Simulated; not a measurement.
## WO3 (P6/mmm): the dielectric response by several routes

How strongly does WO3 (P6/mmm) screen? Routes: perturbation theory, a sum over states and the RPA step of G0W0.

Method: linear response on LDA, plane waves, PAW.

### 1. The starting structure

Symmetry: P6/mmm, No. 191, hexagonal system. The conventional cell has a = 7.298 Å, b = 7.298 Å, c = 3.899 Å, α = 90.00°, β = 90.00°, γ = 120.00°. Nearest to W lie 6 O at 1.89 to 1.95 Å. Nearest to O lie 2 W at 1.95 Å. Nearest to O lie 2 W at 1.89 Å. Farther neighbours and most contacts between anions are not listed.

The cell and positions come from the Crystallography Open Database and are kept as given unless a step says otherwise. Spin-orbit coupling is left out unless a step names it. The default PAW set here is soft_2. Its files were made with PBE.

### 2. Response to a homogeneous field

The response to a uniform field gives ε∞, a yardstick for the screening that GW builds on its mesh.

This step: dielectric response by perturbation theory, LDA, plane waves, PAW.

The input, input.yaml:

```yaml
crystal:
  lattice:
    - [7.298, 0.0, 0.0]
    - [-3.649, 6.3202533968, 0.0]
    - [0.0, 0.0, 3.899]
  atoms:
    - { symbol: W, position: [0.5, 0.0, 0.0] }
    - { symbol: W, position: [0.5, 0.5, 0.0] }
    - { symbol: W, position: [0.0, 0.5, 0.0] }
    - { symbol: O, position: [0.5, 0.0, 0.5] }
    - { symbol: O, position: [0.5, 0.5, 0.5] }
    - { symbol: O, position: [0.0, 0.5, 0.5] }
    - { symbol: O, position: [0.212, 0.424, 0.0] }
    - { symbol: O, position: [0.788, 0.212, 0.0] }
    - { symbol: O, position: [0.576, 0.788, 0.0] }
    - { symbol: O, position: [0.788, 0.576, 0.0] }
    - { symbol: O, position: [0.212, 0.788, 0.0] }
    - { symbol: O, position: [0.424, 0.212, 0.0] }
kpoints:
  mp_grid: { grid: [6, 6, 6] }
hamiltonian:
  xc: lda
scf:
  occupations: { method: fixed }
dielectric: {}
```

Command:

```sh
$ dft run input.yaml --threads 3 --pin off --max-ram 92160MiB --backend cuda --events-out ev --progress --plain --runs-dir out --devices 1 --max-vram 13GiB
```

Numbers of over 12 decimals in the logs are rounded to 6 here.

What it wrote:

```text
GPUs: using 1 of 1 available (devices: 1).
Engine: dft, x86_64-unknown-linux-gnu
Pseudopotentials: kind: paw
Pseudopotential: W, paw, valence charge 14, recommended cutoff 420 eV (normal), W.paw
Pseudopotential: O, paw, valence charge 6, recommended cutoff 420 eV (normal), O.paw
Functional definition: SPW92
  exchange = slater_x
  correlation = pw_c
device memory: the entry about to start is reckoned to put 3.7 GiB on a device that reports 38.4 GiB free (of which the cap on the GPU budget leaves the run 13.0 GiB)
GPU FFT provider: cuFFT
GPU libraries: cuBLAS 13.8.2, cuFFT 12.4.0, cuSOLVER 12.3.4
Crystal: 12 atoms, lattice volume = 179.842 Å³
Basis set: ecut = 420 eV, 3493 PW (Γ), exchange–correlation on 100×100×54 points (8 copies of the dense FFT grid, shifted against one another)
Bands: 60, of which v1, the nominal top of the filled ones, is band 48 counted from 1 (47 counted from 0)
Symmetry: 24 space group operations
k-points: 68 of 216 (irreducible under 2 space group operations, time reversal used)
Non-local potential: W, projectors of the file, l = 0: 3, l = 1: 2, l = 2: 2, l = 3: 1
Non-local potential: O, projectors of the file, l = 0: 2, l = 1: 2, l = 2: 1
PAW form: soft (Blöchl's): semilocal exchange-correlation on the pseudo side does not see the compensation charge
PAW frozen core: W, regenerated for the run's functional, and the local potential with it (the file was generated under x = pbe(κ = 0.804, μ = 0.219515), c = pbe(β = 0.066725))
PAW frozen core: O, regenerated for the run's functional, and the local potential with it (the file was generated under x = pbe(κ = 0.804, μ = 0.219515), c = pbe(β = 0.066725))
PAW one-centre angular grid: W, 590 points (default); XC on 64 Gauss nodes
PAW one-centre angular grid: O, 110 points (default); XC on 64 Gauss nodes
Initial density: superposition of atomic densities (neutral atoms: chi_scale 0, normalization atom), corrected by the library's trained network
Initial wavefunctions: pseudopotential atomic-orbital guess
GPU buffer pool allocated for 67500 grid points (all kernels)
GPU transforms: local potential and band sums: pruned to the plane-wave sphere, on 50×50×27
Functional: x = slater, c = lda
SCF iter   1: F=—  HF=-35389.710598 eV  |F-HF|=—  |Δ(HF+E_count)|=         —  Δρ=2.04e-2  dr2=7.57e-1  ethr=1.77e-3  ⟨swp⟩=4.8  Hψ=14394  notcnv=0  defer=624
preconditioner: auto → Resta (q_TF=auto, 2.457 Å⁻¹)  ε∞=5.6  [insulator: Δε(μ)=0.172 eV  Ē_g=10.977 eV  n_scr=44 (ndim 8)  ℏωp=23.5 eV  f_vac=0.258  ε∞_Penn≈5.6  vacuum switching on, ρ_ref=8.7e-3 e/Å³]
SCF iter   2: F=—  HF=-35389.584216 eV  |F-HF|=—  |Δ(HF+E_count)|=   1.26e-1  Δρ=9.24e-3  dr2=1.27e-1  ethr=7.88e-4  ⟨swp⟩=2.0  Hψ=6726  notcnv=0  defer=612
SCF iter   3: F=—  HF=-35389.558936 eV  |F-HF|=—  |Δ(HF+E_count)|=   2.53e-2  Δρ=2.28e-3  dr2=5.92e-3  ethr=1.32e-4  ⟨swp⟩=2.0  Hψ=5912  notcnv=0  defer=667
SCF iter   4: F=—  HF=-35389.557994 eV  |F-HF|=—  |Δ(HF+E_count)|=   9.42e-4  Δρ=1.05e-3  dr2=1.80e-3  ethr=6.17e-6  ⟨swp⟩=2.9  Hψ=7088  notcnv=0  defer=675
SCF iter   5: F=—  HF=-35389.557806 eV  |F-HF|=—  |Δ(HF+E_count)|=   1.88e-4  Δρ=2.82e-4  dr2=1.50e-4  ethr=1.87e-6  ⟨swp⟩=2.0  Hψ=5809  notcnv=0  defer=666
SCF iter   6: F=—  HF=-35389.557403 eV  |F-HF|=—  |Δ(HF+E_count)|=   4.04e-4  Δρ=1.12e-4  dr2=3.74e-5  ethr=1.57e-7  ⟨swp⟩=2.0  Hψ=5987  notcnv=0  defer=211
SCF iter   7: F=—  HF=-35389.557394 eV  |F-HF|=—  |Δ(HF+E_count)|=   8.23e-6  Δρ=5.20e-5  dr2=7.89e-6  ethr=3.89e-8  ⟨swp⟩=1.5  Hψ=3951  notcnv=0  defer=208
SCF iter   8: F=—  HF=-35389.557595 eV  |F-HF|=—  |Δ(HF+E_count)|=   2.00e-4  Δρ=5.22e-6  dr2=4.29e-8  ethr=8.22e-9  ⟨swp⟩=2.8  Hψ=6619  notcnv=0  defer=208
SCF iter   9: F=—  HF=-35389.557595 eV  |F-HF|=—  |Δ(HF+E_count)|=   2.01e-8  Δρ=1.57e-6  dr2=3.51e-9  ethr=4.47e-11  ⟨swp⟩=2.2  Hψ=6630  notcnv=0  defer=208
SCF iter  10: F=—  HF=-35389.557595 eV  |F-HF|=—  |Δ(HF+E_count)|=  4.00e-10  Δρ=2.19e-7  dr2=1.86e-10  ethr=3.66e-12  ⟨swp⟩=2.0  Hψ=6320  notcnv=0  defer=208
SCF iter  11: F=-35389.557595 eV  HF=-35389.557595 eV  |F-HF|=1.46e-11  |Δ(HF+E_count)|=  2.18e-11  Δρ=9.13e-8  dr2=3.64e-11  ethr=1.00e-12  ⟨swp⟩=11.1  Hψ=11951  notcnv=0
SCF 1 converged in 11 iterations: F = -35389.557595 eV  dr2 = 3.64e-11
  greatest PAW one-centre occupation: 1.000 electrons in one spin orbital (limit 2), on the W atom at site 2 (counted from 0), in its partial waves of l = 0
the response reads at least the filled bands of the reference SCF and the lowest empty band at each k-point, and that SCF's band table does not vouch for those bands. The notice of the band table in this run's record says why
device memory: the entry about to start is reckoned to put 0.1 GiB (of the 0.3 GiB reckoned in all, the device holds 0.3 GiB already) on a device that reports 36.3 GiB free (of which the cap on the GPU budget leaves the run 12.8 GiB)
device memory: the entry about to start is reckoned to put 3.3 GiB (of the 3.5 GiB reckoned in all, the device holds 0.3 GiB already) on a device that reports 36.2 GiB free (of which the cap on the GPU budget leaves the run 12.8 GiB)
DFPT response loops at Γ: preconditioner auto → none (the input reference at scf.mixing.eps_inf says where Resta's filter doesn't serve); β = 0.50; Broyden in place of MSR1
── the response to a field inside a basis, on 10×10×16 k-points: an SCF that follows is theirs, and a resumed run solves both again ──
device memory: the entry about to start is reckoned to put 1.8 GiB on a device that reports 40.3 GiB free (of which the cap on the GPU budget leaves the run 12.8 GiB)
GPU FFT provider: cuFFT
GPU libraries: cuBLAS 13.8.2, cuFFT 12.4.0, cuSOLVER 12.3.4
Bands: 49, of which v1, the nominal top of the filled ones, is band 48 counted from 1 (47 counted from 0)
k-points: 240 of 1600 (irreducible under 8 space group operations)
Initial density: handed on by an earlier stage of this run
Initial wavefunctions: pseudopotential atomic-orbital guess (no wavefunctions were taken with the density)
GPU buffer pool allocated for 67500 grid points (all kernels)
GPU transforms: band sums: pruned to the plane-wave sphere, on 50×50×27
Eigensolver: Dense (240 Hₖ)
SCF iter   1: F=—  HF=-35389.272404 eV  |F-HF|=—  |Δ(HF+E_count)|=         —  Δρ=5.82e-4  dr2=2.68e-4  ethr=1.00e-1
preconditioner: auto → Resta (q_TF=auto, 2.457 Å⁻¹)  ε∞=8.3  [insulator: Δε(μ)=0.609 eV  Ē_g=8.709 eV  n_scr=44 (ndim 8)  ℏωp=23.5 eV  f_vac=0.248  ε∞_Penn≈8.3  vacuum switching on, ρ_ref=5.5e-3 e/Å³]
SCF iter   2: F=—  HF=-35389.272404 eV  |F-HF|=—  |Δ(HF+E_count)|=   3.33e-7  Δρ=3.22e-4  dr2=6.92e-5  ethr=2.80e-7
SCF iter   3: F=—  HF=-35389.272409 eV  |F-HF|=—  |Δ(HF+E_count)|=   5.46e-6  Δρ=1.51e-4  dr2=2.54e-5  ethr=7.21e-8
SCF iter   4: F=—  HF=-35389.272409 eV  |F-HF|=—  |Δ(HF+E_count)|=   1.30e-7  Δρ=1.93e-5  dr2=1.37e-6  ethr=2.65e-8
SCF iter   5: F=—  HF=-35389.272409 eV  |F-HF|=—  |Δ(HF+E_count)|=   2.77e-7  Δρ=2.48e-5  dr2=1.15e-6  ethr=1.43e-9
SCF iter   6: F=-35389.272409 eV  HF=-35389.272409 eV  |F-HF|=1.42e-8  |Δ(HF+E_count)|=   1.68e-7  Δρ=5.23e-6  dr2=9.68e-8  ethr=1.19e-9
SCF 1 converged in 6 iterations: F = -35389.272409 eV  dr2 = 9.68e-8
device memory: the entry about to start is reckoned to put 0.1 GiB (of the 1.5 GiB reckoned in all, the device holds 1.4 GiB already) on a device that reports 38.3 GiB free (of which the cap on the GPU budget leaves the run 11.7 GiB)
device memory: the entry about to start is reckoned to put 9.1 GiB on a device that reports 39.6 GiB free (of which the cap on the GPU budget leaves the run 12.6 GiB)
DFPT response loops at Γ: mixed as the last ones told, above
WARN: field response: inside a basis, on 10×10×16 points, no mesh in reach settles it: take ε∞, Z* and everything formed from them with what they may err, as stated (eps_inf_uncertainty, zstar_uncertainty_e), and compare with field_mesh: kpoints on a denser kpoints.mp_grid
SCF converged after 11 iterations
Free energy (F): -35389.557595 eV
Harris-Foulkes:  -35389.557595 eV  (|F-HF|=1.46e-11)
Internal energy: -35389.557595 eV  (E = F + TS)
E sigma→0 (E₀):  -35389.557595 eV
Fermi energy:    4.621009 eV
--- Per-component energies (eV) ---
  E_band       = -1188.137499
  E_kinetic    = 2897.584679
  E_local      = -10065.971600  (includes V_loc(G=0)·N_el)
  E_nonlocal   = 457.256689
  E_hartree    = 3888.935375
  E_xc         = -1435.003908
  E_vxc        = -1539.134756  (∫ρ·V_xc dr)
  E_paw        = -26248.696800  (= ΣΔE_a)
  E_vpaw       = -715.765950  (= ΣTr[D̂ρ^β])
  E_aug_tail   = 0.022445  (compensation charges beyond the density's cutoff)
  E_ewald      = -4885.406227
  E_core_change = 1.721752  (= ΣΔE_core)
  E_smearing   = -0.000000  (= −TS)
  E_closure    = 0.000000  (closes the sum)
  Σ components = -35389.557595   (vs F -35389.557595, Δ=0.00e0)
--- Band table (eV; the first three rows and the last of 68) ---
  k-point 0: bands = [... 44 lower, 3.5384, 3.6889, 3.7336, 3.7336, 5.1356, 5.2542, 5.2542, 7.0085, ... 8 higher]
  k-point 1: bands = [... 44 lower, 3.3264, 3.5687, 3.5998, 3.5998, 6.2388, 6.3215, 6.3215, 7.0173, ... 8 higher]
  k-point 2: bands = [... 44 lower, 3.3280, 4.2831, 4.3593, 4.3593, 7.0309, 7.0309, 7.6986, 7.7582, ... 8 higher]
  k-point 67: bands = [... 44 lower, 3.6194, 3.6379, 3.7659, 3.8700, 6.4420, 6.9050, 7.1419, 7.5616, ... 8 higher]
--- Dielectric response (ions clamped): 3 representative field directions + reference, inside a basis on a mesh of 1600 k-points (Σ response iterations 15) ---
  ε∞ (high-frequency dielectric tensor):
        7.370351     0.000000     0.000000
        0.000000     7.370351     0.000000
        0.000000     0.000000     9.564236
  Born effective charges Z* (e; rows j = field, columns β = displacement):
    site 0:
         8.74686   -0.00000    0.00000
         0.00000   14.52681    0.00000
         0.00000    0.00000   13.51236
    site 1:
        13.08183   -2.50279    0.00000
        -2.50279   10.19185    0.00000
         0.00000    0.00000   13.51236
    site 2:
        13.08183    2.50279    0.00000
         2.50279   10.19185    0.00000
         0.00000    0.00000   13.51236
    site 3:
        -1.21175   -0.00000    0.00000
         0.00000   -1.96715    0.00000
         0.00000    0.00000   -9.82781
    site 4:
        -1.77830    0.32710    0.00000
         0.32710   -1.40060    0.00000
         0.00000    0.00000   -9.82781
    site 5:
        -1.77830   -0.32710    0.00000
        -0.32710   -1.40060    0.00000
         0.00000    0.00000   -9.82781
    site 6:
        -8.74911   -0.00000    0.00000
         0.00000   -1.29827    0.00000
         0.00000    0.00000   -1.84227
    site 7:
        -3.16098   -3.22631    0.00000
        -3.22631   -6.88640    0.00000
         0.00000    0.00000   -1.84227
    site 8:
        -3.16098    3.22631    0.00000
         3.22631   -6.88640    0.00000
         0.00000    0.00000   -1.84227
    site 9:
        -8.74911   -0.00000    0.00000
         0.00000   -1.29827    0.00000
         0.00000    0.00000   -1.84227
    site 10:
        -3.16098   -3.22631    0.00000
        -3.22631   -6.88640    0.00000
         0.00000    0.00000   -1.84227
    site 11:
        -3.16098    3.22631    0.00000
         3.22631   -6.88640    0.00000
         0.00000    0.00000   -1.84227
  Z* charge neutrality: 7.316e-3 e pre-enforcement
  solved inside a basis spanned on kpoints, on 10×10×16 k-points, which do not settle them: ε∞ is read to err by 1.5e-1, Z* by 2.0e-1 e (field_mesh: kpoints solves on kpoints); Z* is corrected for what the basis lacks
```

It took 2 min on 1 × NVIDIA H100 80GB HBM3 (shared by 6 runs) with 3 threads of AMD EPYC 7R13 (Zen 3), shared host; peak memory 9.3 GiB.

This step gave:

| Item | Value |
| --- | --- |
| stated error of ε∞ | 0.15 |

One over ε∞ averages 0.13, well under the quarter of exact exchange in PBE0, which by this rule of thumb may open the gap too far.

High-frequency dielectric tensor:

```
7.37 0.00 0.00
0.00 7.37 0.00
0.00 0.00 9.56
```

Born effective charge (e), principal values of the symmetric part by kind of site:

| atom | atoms with these values | low | middle | high | mean |
| --- | --- | --- | --- | --- | --- |
| W1 | 3 | 8.75 | 13.51 | 14.53 | 12.26 |
| O4 | 3 | -9.83 | -1.97 | -1.21 | -4.34 |
| O7 | 6 | -8.75 | -1.84 | -1.30 | -3.96 |

In full for W1:

```
 8.75  0.00  0.00
 0.00 14.53  0.00
 0.00  0.00 13.51
```

### 3. Independent-particle spectrum

The independent-particle spectrum shows where the oscillator strength lies, before excitons and local fields.

This step: independent-particle optics on LDA, plane waves, PAW.

input.yaml: that of step 2 with these lines changed.

```diff
@@ -24,2 +24,4 @@
   occupations: { method: fixed }
-dielectric: {}
+  n_extra_bands: 123
+output:
+  optics: { e_range: [0, 25], de: 0.1, sigma: 0.2 }
```

What it wrote:

```text
[...]
GPUs: using 1 of 1 available (devices: 1).
[...]
GPU FFT provider: cuFFT
GPU libraries: cuBLAS 13.8.2, cuFFT 12.4.0, cuSOLVER 12.3.4
Crystal: 12 atoms, lattice volume = 179.842 Å³
Basis set: ecut = 420 eV, 3493 PW (Γ)
Bands: 171, of which v1, the nominal top of the filled ones, is band 48 counted from 1 (47 counted from 0)
Symmetry: 24 space group operations
[...]
k-points: 28 of 216
[...]
GPU buffer pool allocated for 67500 grid points (all kernels)
[...]
SCF iter   1: F=—  HF=-35389.709527 eV  |F-HF|=—  |Δ(HF+E_count)|=         —  Δρ=2.05e-2  dr2=7.59e-1  ethr=1.77e-3  ⟨swp⟩=4.0  Hψ=16796  notcnv=0  defer=3304
[...]
SCF iter  12: F=-35389.557590 eV  HF=-35389.557590 eV  |F-HF|=0.00e0  |Δ(HF+E_count)|=  7.28e-12  Δρ=3.09e-8  dr2=1.49e-12  ethr=1.00e-12  ⟨swp⟩=13.2  Hψ=37923  notcnv=0
SCF 1 converged in 12 iterations: F = -35389.557590 eV  dr2 = 1.49e-12
[...]
Optics k sum: 0 of 28 k-points
Optics k sum: 2 of 28 k-points
[...]
Optics k sum: 28 of 28 k-points
[...]
SCF converged after 12 iterations
Free energy (F): -35389.557590 eV
[...]
Internal energy: -35389.557590 eV  (E = F + TS)
E sigma→0 (E₀):  -35389.557590 eV
Fermi energy:    4.621006 eV
[...]
--- Band table (eV; the first three rows and the last of 28) ---
  k-point 0: bands = [... 44 lower, 3.5384, 3.6889, 3.7336, 3.7336, 5.1356, 5.2542, 5.2542, 7.0085, ... 119 higher]
  k-point 1: bands = [... 44 lower, 3.3264, 3.5687, 3.5998, 3.5998, 6.2388, 6.3215, 6.3215, 7.0173, ... 119 higher]
  k-point 2: bands = [... 44 lower, 3.3280, 4.2831, 4.3593, 4.3593, 7.0309, 7.0309, 7.6986, 7.7582, ... 119 higher]
  k-point 27: bands = [... 44 lower, 3.7856, 4.3151, 4.4048, 4.4048, 7.0879, 8.5835, 8.5835, 8.6097, ... 119 higher]
```

Elapsed: 2.2 min, on 1 × NVIDIA H100 80GB HBM3 (shared by 6 runs) with 3 threads; peak memory 2.8 GiB.

Numbers from this step:

* ε∞ without local fields (xx, yy, zz): 7.750, 7.750, 9.872
* electrons in the f-sum (xx, yy, zz): 74.00, 74.00, 74.11
* bands in the explicit sum (the static value is completed to all bands): 171

The sum gives ε∞ = 7.75 and 9.87 without local fields.

The ε₂ has structure finer than the step of the table below, so its rows give means over 1 eV, whole bins alone (the curve runs from 0 to 25 eV). Peaks (eV: height): xx=yy 3.8: 15.5, 10.2: 3.74; zz 1.7: 12.3, 8.4: 5.20.

Independent particles, no local fields, Gaussian width 0.2 eV. ε₂ against photon energy; means over each step:

| photon energy (eV) | xx=yy | zz |
| --- | --- | --- |
| 1 | 0.0200 | 1.02 |
| 2 | 3.32 | 10.2 |
| 3 | 5.20 | 6.95 |
| 4 | 13.6 | 6.18 |
| 5 | 5.53 | 5.52 |
| 6 | 1.49 | 1.03 |
| 7 | 1.48 | 1.58 |
| 8 | 1.03 | 4.12 |
| 9 | 2.11 | 3.57 |
| 10 | 3.09 | 2.17 |
| 11 | 2.71 | 1.58 |
| 12 | 1.64 | 1.18 |
| 13 | 1.44 | 1.03 |
| 14 | 1.58 | 1.39 |
| 15 | 1.40 | 1.35 |
| 16 | 1.23 | 1.00 |
| 17 | 1.05 | 0.983 |
| 18 | 1.18 | 1.01 |
| 19 | 1.50 | 1.10 |
| 20 | 1.45 | 1.58 |
| 21 | 1.20 | 1.32 |
| 22 | 0.908 | 0.902 |
| 23 | 0.873 | 0.892 |
| 24 | 0.712 | 0.855 |

The loss function has structure finer than the step of the table below, so its rows give means over 1 eV, whole bins alone (the curve runs from 0 to 25 eV). Peaks (eV: height): xx=yy 6.3: 0.907, 7.6: 0.597, 12.1: 0.628, 16.4: 0.681, 21.4: 1.05, 23.9: 1.16; zz 6.1: 2.12, 11.9: 0.847, 15.5: 0.734, 24.3: 1.01.

Independent particles, no local fields, Gaussian width 0.2 eV. Loss function against photon energy; means over each step:

| photon energy (eV) | xx=yy | zz |
| --- | --- | --- |
| 1 | 2.0e-4 | 0.00316 |
| 2 | 0.0314 | 0.0644 |
| 3 | 0.0365 | 0.114 |
| 4 | 0.0644 | 0.143 |
| 5 | 0.135 | 0.170 |
| 6 | 0.572 | 0.624 |
| 7 | 0.492 | 0.0927 |
| 8 | 0.301 | 0.171 |
| 9 | 0.224 | 0.285 |
| 10 | 0.225 | 0.471 |
| 11 | 0.365 | 0.615 |
| 12 | 0.581 | 0.713 |
| 13 | 0.536 | 0.597 |
| 14 | 0.494 | 0.440 |
| 15 | 0.594 | 0.596 |
| 16 | 0.630 | 0.658 |
| 17 | 0.587 | 0.544 |
| 18 | 0.485 | 0.522 |
| 19 | 0.491 | 0.404 |
| 20 | 0.589 | 0.479 |
| 21 | 0.839 | 0.694 |
| 22 | 0.905 | 0.919 |
| 23 | 0.947 | 0.790 |
| 24 | 1.06 | 0.917 |

(Part 1 of 2 ends here.)

[Paths, hosts, dates, memory and timing lines, banners, echoed tables and standing remarks are left out of the program output.]

[Logs are printed without paths, hosts, clocks, repeated set-up lines and the standing remarks that a program may print on its own settings, such as how far it seeks lower states.]

[Runs of the session that timed out or met a known fault of the program may be left out.]

[Cells called generated may have been cut or substituted from an entry of the Crystallography Open Database or the Materials Project.]

[Hosts, paths, dates, database ids (printed as entryN), source tags and the programs' standing remarks are cut or masked in the printed files.]
